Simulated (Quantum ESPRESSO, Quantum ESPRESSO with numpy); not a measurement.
# CaO (Lime): electron mobility, acoustic against temperature, fitted and tested on a withheld row

System: CaO (Lime), 1 Ca and 1 O in the cell, space group Fm-3m. Cell as run: a = 3.403, b = 3.403, c = 3.403 Å, angles 60.0, 60.0, 60.0°, 2 atoms. From the study “CaO (Lime): polar coupling, polarons and model mobilities”.

Method: DFT PBE, scalar-relativistic, plane waves, PseudoDojo norm-conserving pseudopotentials, table sr-pbe-0.4.1-standard (Quantum ESPRESSO 7.5). Settings shared by all rows: cutoff 84 Ry, fixed occupations. The continuum model cannot tell whether a carrier traps itself on a few atoms, as holes do in many halides and oxides. Two models stand side by side: the polaron model dresses the carrier and counts polar modes alone, while the relaxation-time model keeps the bare mass and adds acoustic and impurity scattering, so their mobilities need not agree. Hellwarth's formula also reads low where kT is well under the phonon energy, by about 3kT/2ħω. These are closed-form models on parabolic, isotropic bands, good for trends.

Models at n = N_ionised = 1e16 cm^-3; no intervalley or optical deformation scattering.

Computed values, one withheld:

```tsv
temperature (K)	electron mobility, acoustic (cm²/Vs)
100	8080
150	4400
200	2860
300	1560
400	1010
500	?
700	436
```

Q: Fit the rows given and predict the electron mobility, acoustic at temperature = 500 K.

**Law.** Phonon-limited mobilities often follow a power of the temperature over a limited range, a straight line of ln μ against ln T. Only rows from 200 K up are used. In symbols, ln μ = c0 + c1 ln T, with electron mobility, acoustic in cm²/Vs.

**Fit.** Least squares on 4 rows: the means are 5.88617 for ln T and 7.07658 for ln μ; the sums about the means are Sxx = 0.832076 and Sxy = -1.2498. So c1 = Sxy/Sxx = -1.502 and c0 = 7.07658 − c1 × 5.88617 = 15.918.

```tsv
temperature (K)	ln T	ln μ	computed	fit	computed − fit
200	5.2983	7.9586	2860	2863.9	-3.9
300	5.7038	7.3524	1560	1557.6	2.4
400	5.9915	6.9177	1010	1011.1	-1.1
700	6.5511	6.0776	436	436.3	-0.3
```

The exponent is c1 = -1.5, so μ goes as T^-1.5 over this range. This recovers the T^(−3/2) law that the deformation-potential formula has built in.

**Prediction.** At temperature = 500 K, ln T = 6.2146, the fit gives ln μ = 6.5837, so the law predicts 723.2 cm²/Vs. The computed value is 723 cm²/Vs, within one unit of its last digit of the prediction. The row lies between fitted rows, so this is an interpolation.

Wall times in the study that this comes from, which may hold more runs than are used here (PBE, CaO, 2 atoms, cutoff 84 Ry), on shared hosts:

| program | run | k-mesh | dense mesh | hardware | runs | wall time |
| --- | --- | --- | --- | --- | --- | --- |
| Quantum ESPRESSO's pw.x | SCF | 6×6×6 | – | 4 MPI ranks of Arm Neoverse V1 | 7 | 3.1 to 5.9 s each |
| Quantum ESPRESSO's pw.x | SCF | 8×8×8 | – | 4 MPI ranks of Arm Neoverse V1 | 1 | 6.5 s |
| Quantum ESPRESSO's pw.x | states at fixed density | 24×24×24 | 24×24×24 | 4 MPI ranks of Arm Neoverse V1 | 1 | 45 s |
| Quantum ESPRESSO's pw.x | bands at fixed density | – | – | 4 MPI ranks of Arm Neoverse V1 | 7 | 1.2 to 19 s each |
| Quantum ESPRESSO's ph.x | phonons by linear response | 8×8×8 | – | 4 MPI ranks of Arm Neoverse V1 | 1 | 82 s |
| Quantum ESPRESSO's dynmat.x | zone-centre modes, IR and Raman | 8×8×8 | – | 1 thread of Arm Neoverse V1 | 2 | 0.46 s each |

Each time is that of one step. Some steps read the files of earlier runs, which need not all be listed here.

[Launcher and loader lines and one remark on files are left out of these logs.]

[Logs are printed without paths, hosts, clocks, repeated set-up lines and the standing remarks that a program may print on its own settings, such as how far it seeks lower states.]

[Hosts, paths, dates, database ids (printed as entryN), source tags and the programs' standing remarks are cut or masked in the printed files.]
